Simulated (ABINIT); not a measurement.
# InS (Pnnm): a self-consistent loop beyond G0W0, cycle by cycle

How far does self-consistency move the gap of InS (Pnnm)?

Calculated with ABINIT 10.8.3; LDA and many-body steps on it, plane waves.

The database entry behind the starting cell differs from later determinations by our own check (old, unrefined inner coordinates), so it need not match the best structure at ambient conditions.

## Step 1: The structure

The structure is orthorhombic, space group Pnnm (No. 58). Conventional cell: a = 4.443 Å, b = 10.642 Å, c = 3.940 Å, α = 90.00°, β = 90.00°, γ = 90.00°. Nearest to In lie 3 S at 2.56 to 2.58 Å and 1 In at 2.80 Å. Nearest to S lie 3 In at 2.56 to 2.58 Å. Farther neighbours and most contacts between anions are not listed.

The cell and positions come from the Crystallography Open Database and are kept as given unless a step says otherwise.

## Step 2: Empty states on the mesh, 4×1×4 mesh, 169 bands

This step: ABINIT 10.8.3; DFT, LDA, plane waves, norm-conserving pseudopotentials.

The sums over transitions need many empty states on a uniform mesh; this step solves for them.

run.abi

```
acell 3*1.0 Angstrom
rprim 
  4.443000000000 0.000000000000 0.000000000000
  0.000000000000 10.642000000000 0.000000000000
  0.000000000000 0.000000000000 3.940000000000
ntypat 2
znucl 49 16
natom 8
typat 1 1 1 1 2 2 2 2
xred 
  0.125000000000 0.121000000000 0.000000000000
  0.875000000000 0.879000000000 0.000000000000
  0.625000000000 0.379000000000 0.500000000000
  0.375000000000 0.621000000000 0.500000000000
  0.995000000000 0.355000000000 0.000000000000
  0.005000000000 0.645000000000 0.000000000000
  0.495000000000 0.145000000000 0.500000000000
  0.505000000000 0.855000000000 0.500000000000
pp_dirpath "pseudos"
pseudos "In.upf, S.upf"
ecut 33
ngkpt 4 1 4
nshiftk 1
shiftk 0 0 0
kptopt 1
chksymbreak 0
iscf -2
irdden 1
istwfk *1
nband 169
nbdbuf 14
tolwfr 1e-09
nstep 60
prtvol 0
indata_prefix "in"
outdata_prefix "out"
tmpdata_prefix "tmp"
```

Run with:

```sh
$ OMP_NUM_THREADS=1 mpirun -n 4 abinit run.abi > log
```

Numbers of over 12 decimals in the logs are rounded to 6 here.

Output:

```text
.Version 10.8.3 of ABINIT. v10.8.2 released Aug 2026.

 Symmetries : space group Pn n m (# 58); Bravais oP (primitive ortho.)
[... echo of the input left out ...]
== DATASET  1 ==================================================================
-   mpi_nproc: 4, omp_nthreads: 1 (-1 if OMP is not activated)

--- !DatasetInfo
iteration_state: {dtset: 1, }
dimensions: {natom: 8, nkpt: 9, mband: 169, nsppol: 1, nspinor: 1, nspden: 1, mpw: 11428, }
cutoff_energies: {ecut:  33.0, pawecutdg:  -1.0, }
[...]
1.37468    1.38113    1.41123    1.42471    1.43208    1.43723    1.43730    1.44025
   1.45048    1.45901    1.46445    1.48060    1.48789    1.48827    1.49191    1.49798
   1.50089
 prteigrs : prtvol=0 or 1, do not print more k-points.

== END DATASET(S) ==============================================================
================================================================================

 -outvars: echo values of variables after computation  --------
            nband         169
             nkpt           9
          spgroup          58
 [... the other variables as echoed above ...]

 Calculation completed.
```

Elapsed: 4 min, on 4 MPI ranks of Arm Neoverse V1, shared host; peak memory 0.64 GiB; 16 min of CPU time.

This step gave:

- gap: 1.442 eV
- k of the valence top: 0.5, 0, 0
- k of the conduction bottom: 0, 0, 0
- least direct gap: 2.052 eV
- k points computed: 9
- lowest point of the top converged band, above the valence top: 31.64 eV

On this mesh the gap is 1.442 eV.

The density comes from a self-consistent run that is not shown.

## Step 3: Screening, 4×1×4 mesh, 155 bands, screening to 89.8 eV

The RPA dielectric matrix is built and inverted for each q.

This step: RPA screening on LDA, plane waves, norm-conserving pseudopotentials.

run.abi, as its differences from that of step 2:

```diff
@@ -26,10 +26,11 @@
 chksymbreak 0
-iscf -2
-irdden 1
 istwfk *1
-nband 169
-nbdbuf 14
-tolwfr 1e-09
-nstep 60
-prtvol 0
+occopt 1
+irdwfk 1
+optdriver 3
+nband 155
+ecuteps 3.3
+inclvkb 2
+awtr 1
+symchi 1
 indata_prefix "in"
```

Output:

```text
.Version 10.8.3 of ABINIT. v10.8.2 released Aug 2026.

 Symmetries : space group Pn n m (# 58); Bravais oP (primitive ortho.)
[... echo of the input left out ...]
== DATASET  1 ==================================================================
-   mpi_nproc: 4, omp_nthreads: 1 (-1 if OMP is not activated)

--- !DatasetInfo
iteration_state: {dtset: 1, }
dimensions: {natom: 8, nkpt: 9, mband: 155, nsppol: 1, nspinor: 1, nspden: 1, mpw: 11428, }
cutoff_energies: {ecut:  33.0, pawecutdg:  -1.0, }
electrons: {nelect:   1.08000000E+02, charge:   0.00000000E+00, occopt:   1.00000000E+00, tsmear:   1.00000000E-02, }

 SCREENING: Calculation of the susceptibility and dielectric matrices

 Based on a program developped by R.W. Godby, V. Olevano, G. Onida, and L. Reining.
 Incorporated in ABINIT by V. Olevano, G.-M. Rignanese, and M. Torrent.
.Using double precision arithmetic ; gwpc =  8

[... cell and pseudopotentials left out ...]
--------------------------------------------------------------------------------

 ==== K-mesh for the wavefunctions ====
 Number of points in the irreducible wedge :     9
[... list of points left out ...]
 Together with  8 symmetry operations and time-reversal symmetry
 yields    16 points in the full Brillouin Zone.

 ==== Q-mesh for the screening function ====
 Number of points in the irreducible wedge :     9
[... list of points left out ...]
 Together with  8 symmetry operations and time-reversal symmetry
 yields    16 points in the full Brillouin Zone.

 setmesh: FFT mesh size selected  =    40x   80x   32
          total number of points  =       102400

 vcoul_init : cutoff-mode = AUXILIARY_FUNCTION
 q-points for optical limit:   1
     1)      0.000010    0.000020    0.000030

- screening: taking advantage of time-reversal symmetry
- Maximum band index for partially occupied states nbvw = 54
- Remaining bands to be divided among processors   nbcw = 101
- Number of bands treated by each node ~25

 Number of electrons calculated from density =  108.0000; Expected =  108.0000
 average of density, n =  0.085908
 r_s =    1.4059
 omega_plasma =   28.2730 [eV]

 calculating chi0 at frequencies [eV] :
  1    0.000000E+00    0.000000E+00
  2    0.000000E+00    2.827296E+01

--------------------------------------------------------------------------------
  q-point number  1        q = ( 0.000000, 0.000000, 0.000000) [r.l.u.]
--------------------------------------------------------------------------------
[... chi0 elements left out ...]
 For q-point:  0.000010 0.000020 0.000030
  dielectric constant =   8.4601
  dielectric constant without local fields =   9.5373

  Average fulfillment of the sum rule on Im[epsilon] for q-point    1 :     38.08  [%]
[... wings left out ...]
  q-point number  2        q = ( 0.250000, 0.000000, 0.000000) [r.l.u.]
--------------------------------------------------------------------------------
[... chi0 elements left out ...]
  Average fulfillment of the sum rule on Im[epsilon] for q-point    2 :     41.36  [%]

 [... 7 further q-points ...]
```

Wall time 5.8 min (4 MPI ranks); peak memory 5.6 GiB.

Numbers from this step:

| Property | Result |
| --- | --- |
| ε∞ with local fields, on this mesh, along the program's q direction | 8.460 |
| the same without local fields | 9.537 |
| plasma frequency | 28.27 eV |
| plane waves in the screening matrix | 353 |

Local fields lower ε∞ by 11 %. On a Γ-centred mesh this coarse the value itself is usually too large, while a short band sum pulls it down.

## Step 4: G0W0

The self-energy is evaluated for the states that the input lists, and the levels follow from it, in one-shot runs by the linearised quasiparticle equation.

This step: G0W0 on LDA, plane waves, norm-conserving pseudopotentials.

run.abi, as its differences from that of step 3:

```diff
@@ -29,8 +29,17 @@
 irdwfk 1
-optdriver 3
+optdriver 4
 nband 155
+gwcalctyp 0
+ecutsigx 33
+symsigma 1
+nkptgw 2
+kptgw 
+  0.5000000000 0.0000000000 0.0000000000
+  0.0000000000 0.0000000000 0.0000000000
+bdgw 
+  53 56
+  53 56
 ecuteps 3.3
-inclvkb 2
-awtr 1
-symchi 1
+irdscr 1
+ppmodel 1
 indata_prefix "in"
```

Output:

```text
.Version 10.8.3 of ABINIT. v10.8.2 released Aug 2026.

 Symmetries : space group Pn n m (# 58); Bravais oP (primitive ortho.)
[... echo of the input left out ...]
== DATASET  1 ==================================================================
-   mpi_nproc: 4, omp_nthreads: 1 (-1 if OMP is not activated)

--- !DatasetInfo
iteration_state: {dtset: 1, }
dimensions: {natom: 8, nkpt: 9, mband: 155, nsppol: 1, nspinor: 1, nspden: 1, mpw: 11428, }
cutoff_energies: {ecut:  33.0, pawecutdg:  -1.0, }
electrons: {nelect:   1.08000000E+02, charge:   0.00000000E+00, occopt:   1.00000000E+00, tsmear:   1.00000000E-02, }

 SIGMA: Calculation of the GW corrections

 Based on a program developped by R.W. Godby, V. Olevano, G. Onida, and L. Reining.
 Incorporated in ABINIT by V. Olevano, G.-M. Rignanese, and M. Torrent.
.Using double precision arithmetic ; gwpc =  8

[... cell and pseudopotentials left out ...]
--------------------------------------------------------------------------------

 ==== K-mesh for the wavefunctions ====
 Number of points in the irreducible wedge :     9
[... list of points left out ...]
 Together with  8 symmetry operations and time-reversal symmetry
 yields    16 points in the full Brillouin Zone.

 ==== Q-mesh for screening function ====
 Number of points in the irreducible wedge :     9
[... list of points left out ...]
 Together with  8 symmetry operations and time-reversal symmetry
 yields    16 points in the full Brillouin Zone.

 vcoul_init : cutoff-mode = AUXILIARY_FUNCTION
 q-points for optical limit:   1
     1)      0.000010    0.000020    0.000030
 setmesh: FFT mesh size selected  =    54x  120x   48
          total number of points  =       311040

 Number of electrons calculated from density =  108.0000; Expected =  108.0000
 average of density, n =  0.085908
 r_s =    1.4059
 omega_plasma =   28.2730 [eV]

 === KS Band Gaps ===
  >>>> For spin  1
   Minimum direct gap =   2.0523 [eV], located at k-point      :   0.5000  0.0000  0.0000
   Fundamental gap    =   1.4424 [eV], Top of valence bands at :   0.5000  0.0000  0.0000
                                       Bottom of conduction at :   0.0000  0.0000  0.0000
 SIGMA fundamental parameters:
 PLASMON POLE MODEL  1
 number of plane-waves for SigmaX                11391
 number of plane-waves for SigmaC and W            353
 number of plane-waves for wavefunctions         11391
 number of bands                                   155
 number of independent spin polarizations            1
 number of spinorial components                      1
 number of k-points in IBZ                           9
 number of q-points in IBZ                           9
 number of symmetry operations                       8
 number of k-points in BZ                           16
 number of q-points in BZ                           16
 number of frequencies for dSigma/dE                 9
 frequency step for dSigma/dE [eV]                0.25
 number of omega for Sigma on real axis              0
 max omega for Sigma on real axis  [eV]           0.00
 zcut for avoiding poles [eV]                     0.10

 EPSILON^-1 parameters (SCR file):
 dimension of the eps^-1 matrix on file            353
 dimension of the eps^-1 matrix used               353
 number of plane-waves for wavefunctions         11391
 number of bands                                   155
 number of q-points in IBZ                           9
 number of frequencies                               2
 number of real frequencies                          1
 number of imag frequencies                          1

 matrix elements of self-energy operator (all in [eV])

 Perturbative Calculation

--- !SelfEnergy_ee
iteration_state: {dtset: 1, }
kpoint     : [   0.500,    0.000,    0.000, ]
spin       : 1
KS_gap     :    2.052
QP_gap     :    2.827
Delta_QP_KS:    0.775
data: !SigmaeeData |
     Band     E0 <VxcDFT>   SigX SigC(E0)      Z dSigC/dE  Sig(E)    E-E0       E
       53   4.932 -12.794 -14.024   1.376   0.791  -0.264 -12.679   0.115   5.047
       54   4.932 -12.794 -14.024   1.376   0.791  -0.264 -12.679   0.115   5.047
       55   6.984 -12.210  -8.359  -2.742   0.803  -0.246 -11.320   0.890   7.874
       56   6.984 -12.210  -8.359  -2.742   0.803  -0.246 -11.320   0.890   7.874

--- !SelfEnergy_ee
iteration_state: {dtset: 1, }
kpoint     : [   0.000,    0.000,    0.000, ]
spin       : 1
KS_gap     :    2.113
QP_gap     :    3.018
Delta_QP_KS:    0.904
data: !SigmaeeData |
     Band     E0 <VxcDFT>   SigX SigC(E0)      Z dSigC/dE  Sig(E)    E-E0       E
       53   4.039 -13.459 -16.252   2.621   0.771  -0.297 -13.591  -0.132   3.906
       54   4.261 -12.904 -14.811   1.960   0.780  -0.282 -12.863   0.041   4.302
       55   6.374 -13.131  -9.451  -2.491   0.795  -0.257 -12.186   0.945   7.319
       56   7.525 -13.439  -9.568  -2.742   0.784  -0.275 -12.553   0.885   8.410

== END DATASET(S) ==============================================================
================================================================================

 -outvars: echo values of variables after computation  --------
           etotal      0.0000000000E+00
            nband         155
             nkpt           9
          spgroup          58
 [... the other variables as echoed above ...]

 Calculation completed.
```

The job ended after 27 s (4 MPI ranks; peak memory 3.1 GiB).

This step gave:

| Property | Result |
| --- | --- |
| G0W0 gap on the points computed | 2.272 eV |
| starting gap on the mesh | 1.442 eV |
| k of the valence top | 0.5, 0, 0 |
| k of the conduction bottom | 0, 0, 0 |
| Z at the valence top | 0.791 |
| Z at the conduction bottom | 0.795 |
| least direct G0W0 gap on the computed points | 2.827 eV |

The gap on the mesh goes from 1.44 eV to 2.27 eV, a correction of +0.83 eV.

## Step 5: evGW0, cycle 1

This step: evGW0 on LDA, plane waves, norm-conserving pseudopotentials.

run.abi, as its differences from that of step 4:

```diff
@@ -31,12 +31,26 @@
 nband 155
-gwcalctyp 0
+gwcalctyp 10
 ecutsigx 33
 symsigma 1
-nkptgw 2
+nkptgw 9
 kptgw 
+  0.0000000000 0.0000000000 0.0000000000
+  0.2500000000 0.0000000000 0.0000000000
   0.5000000000 0.0000000000 0.0000000000
-  0.0000000000 0.0000000000 0.0000000000
+  0.0000000000 0.0000000000 0.2500000000
+  0.2500000000 0.0000000000 0.2500000000
+  0.5000000000 0.0000000000 0.2500000000
+  0.0000000000 0.0000000000 0.5000000000
+  0.2500000000 0.0000000000 0.5000000000
+  0.5000000000 0.0000000000 0.5000000000
 bdgw 
-  53 56
-  53 56
+  41 60
+  41 60
+  41 60
+  41 60
+  41 60
+  41 60
+  41 60
+  41 60
+  41 60
 ecuteps 3.3
```

Output:

```text
.Version 10.8.3 of ABINIT. v10.8.2 released Aug 2026.

 Symmetries : space group Pn n m (# 58); Bravais oP (primitive ortho.)
[... echo of the input left out ...]
== DATASET  1 ==================================================================
-   mpi_nproc: 4, omp_nthreads: 1 (-1 if OMP is not activated)

--- !DatasetInfo
iteration_state: {dtset: 1, }
dimensions: {natom: 8, nkpt: 9, mband: 155, nsppol: 1, nspinor: 1, nspden: 1, mpw: 11428, }
cutoff_energies: {ecut:  33.0, pawecutdg:  -1.0, }
electrons: {nelect:   1.08000000E+02, charge:   0.00000000E+00, occopt:   1.00000000E+00, tsmear:   1.00000000E-02, }

 SIGMA: Calculation of the GW corrections

 Based on a program developped by R.W. Godby, V. Olevano, G. Onida, and L. Reining.
 Incorporated in ABINIT by V. Olevano, G.-M. Rignanese, and M. Torrent.
.Using double precision arithmetic ; gwpc =  8

[... cell and pseudopotentials left out ...]
--------------------------------------------------------------------------------

 ==== K-mesh for the wavefunctions ====
 Number of points in the irreducible wedge :     9
[... list of points left out ...]
 Together with  8 symmetry operations and time-reversal symmetry
 yields    16 points in the full Brillouin Zone.

 ==== Q-mesh for screening function ====
 Number of points in the irreducible wedge :     9
[... list of points left out ...]
 Together with  8 symmetry operations and time-reversal symmetry
 yields    16 points in the full Brillouin Zone.

 vcoul_init : cutoff-mode = AUXILIARY_FUNCTION
 q-points for optical limit:   1
     1)      0.000010    0.000020    0.000030
 setmesh: FFT mesh size selected  =    54x  120x   48
          total number of points  =       311040

 Number of electrons calculated from density =  108.0000; Expected =  108.0000
[...]
spin       : 1
KS_gap     :    3.586
QP_gap     :    4.726
Delta_QP_KS:    1.141
data: !SigmaeeData |
     Band     E_DFT   <VxcDFT>   E(N-1)  <Hhartree>   SigX  SigC[E(N-1)]    Z     dSigC/dE  Sig[E(N)]  DeltaE  E(N)_pert E(N)_diago
[...]
--- !SelfEnergy_ee
iteration_state: {dtset: 1, }
kpoint     : [   0.500,    0.000,    0.500, ]
spin       : 1
KS_gap     :    4.003
QP_gap     :    5.129
Delta_QP_KS:    1.126
data: !SigmaeeData |
     Band     E_DFT   <VxcDFT>   E(N-1)  <Hhartree>   SigX  SigC[E(N-1)]    Z     dSigC/dE  Sig[E(N)]  DeltaE  E(N)_pert E(N)_diago
[...]
59     9.725   -11.526     9.725    21.251    -6.917    -3.633     0.791    -0.264   -10.754     0.772    10.497    10.701
       60     9.725   -11.526     9.725    21.251    -6.917    -3.633     0.791    -0.264   -10.754     0.772    10.497    10.701

 New Fermi energy :        2.322522E-01 Ha ,    6.319905E+00 eV

 === QP Band Gaps ===
  >>>> For spin  1
   Minimum direct gap =   3.0150 [eV], located at k-point      :   0.5000  0.0000  0.0000
   Fundamental gap    =   2.4851 [eV], Top of valence bands at :   0.5000  0.0000  0.0000
                                       Bottom of conduction at :   0.0000  0.0000  0.0000

 writing QP data on file : out_QPS

 Convergence of QP corrections
 >>>>> For spin  1 <<<<<
.  kptgw no:  1; Maximum DeltaE = (   0.000   0.000) for band index: 18
.  kptgw no:  2; Maximum DeltaE = (   0.000   0.000) for band index: 20
.  kptgw no:  3; Maximum DeltaE = (   0.972  -0.000) for band index: 18
[...]
.  kptgw no:  8; Maximum DeltaE = (   1.080  -0.000) for band index: 15
.  kptgw no:  9; Maximum DeltaE = (   0.675  -0.000) for band index: 15

== END DATASET(S) ==============================================================
================================================================================

 -outvars: echo values of variables after computation  --------
           etotal      0.0000000000E+00
            nband         155
             nkpt           9
          spgroup          58
 [... the other variables as echoed above ...]

 Calculation completed.
```

Wall time 10 min (4 MPI ranks); peak memory 6.7 GiB; 40 min of CPU time.

Numbers from this step:

```yaml
quasiparticle_gap_on_the_mesh: 2.485 eV
gap_of_the_density_functional_on_the_mesh: 1.442 eV
k_of_the_valence_top: 0.5, 0, 0
k_of_the_conduction_bottom: 0, 0, 0
z_at_the_valence_top: 0.791
z_at_the_conduction_bottom: 0.795
least_direct_quasiparticle_gap_on_the_computed_points: 3.015 eV
```

Against G0W0 in ABINIT (4×1×4 mesh, 155 bands, screening to 89.8 eV, Godby-Needs plasmon pole), the gap moves by +0.213 eV. This first cycle still uses the starting levels; it takes the full correction, at all points of the mesh, and its linearised value is 2.272 eV.

## Step 6: evGW0, cycle 2

The corrected levels of the last cycle go back in.

run.abi, as its differences from that of step 5:

```diff
@@ -58,2 +58,3 @@
 ppmodel 1
+irdqps 1
 indata_prefix "in"
```

Output:

```text
.Version 10.8.3 of ABINIT. v10.8.2 released Aug 2026.

 Symmetries : space group Pn n m (# 58); Bravais oP (primitive ortho.)
[... echo of the input left out ...]
== DATASET  1 ==================================================================
-   mpi_nproc: 4, omp_nthreads: 1 (-1 if OMP is not activated)

--- !DatasetInfo
iteration_state: {dtset: 1, }
dimensions: {natom: 8, nkpt: 9, mband: 155, nsppol: 1, nspinor: 1, nspden: 1, mpw: 11428, }
cutoff_energies: {ecut:  33.0, pawecutdg:  -1.0, }
[...]
.  kptgw no:  3; Maximum DeltaE = (  -0.088  -0.000) for band index: 17
[...]
.  kptgw no:  8; Maximum DeltaE = (  -0.154  -0.000) for band index: 15
.  kptgw no:  9; Maximum DeltaE = (  -0.072  -0.000) for band index: 15

== END DATASET(S) ==============================================================
================================================================================

 -outvars: echo values of variables after computation  --------
           etotal      0.0000000000E+00
            nband         155
             nkpt           9
          spgroup          58
 [... the other variables as echoed above ...]

 Calculation completed.
```

Run time: 10 min. Hardware: 4 MPI ranks; peak memory 6.7 GiB; 41 min of CPU time.

Numbers from this step:

| Quantity | Value |
| --- | --- |
| quasiparticle gap on the mesh | 2.333 eV |
| gap of the density functional on the mesh | 1.442 eV |
| k of the valence top | 0.5, 0, 0 |
| k of the conduction bottom | 0, 0, 0 |
| least direct quasiparticle gap on the computed points | 2.875 eV |

Against the cycle before, the gap moves by −0.152 eV.

[end of part 1 of 3]

[Paths, hosts, dates, memory and timing lines, banners, echoed tables and standing remarks are left out of the program output.]

[Logs are printed without paths, hosts, clocks, repeated set-up lines and the standing remarks that a program may print on its own settings, such as how far it seeks lower states.]

[Runs of the session that timed out or met a known fault of the program may be left out.]

[Hosts, paths, dates, database ids (printed as entryN), source tags and the programs' standing remarks are cut or masked in the printed files.]

[G0W0 gaps are taken among the corrected bands and points alone; a level outside them can change the order at an edge.]

[Where the unnamed code stands beside ABINIT at settings called matched, ABINIT's density can come from a denser mesh and the files from another edition; pairs whose starting gaps differed by over 0.03 eV were left out, so agreement reads better than it is.]
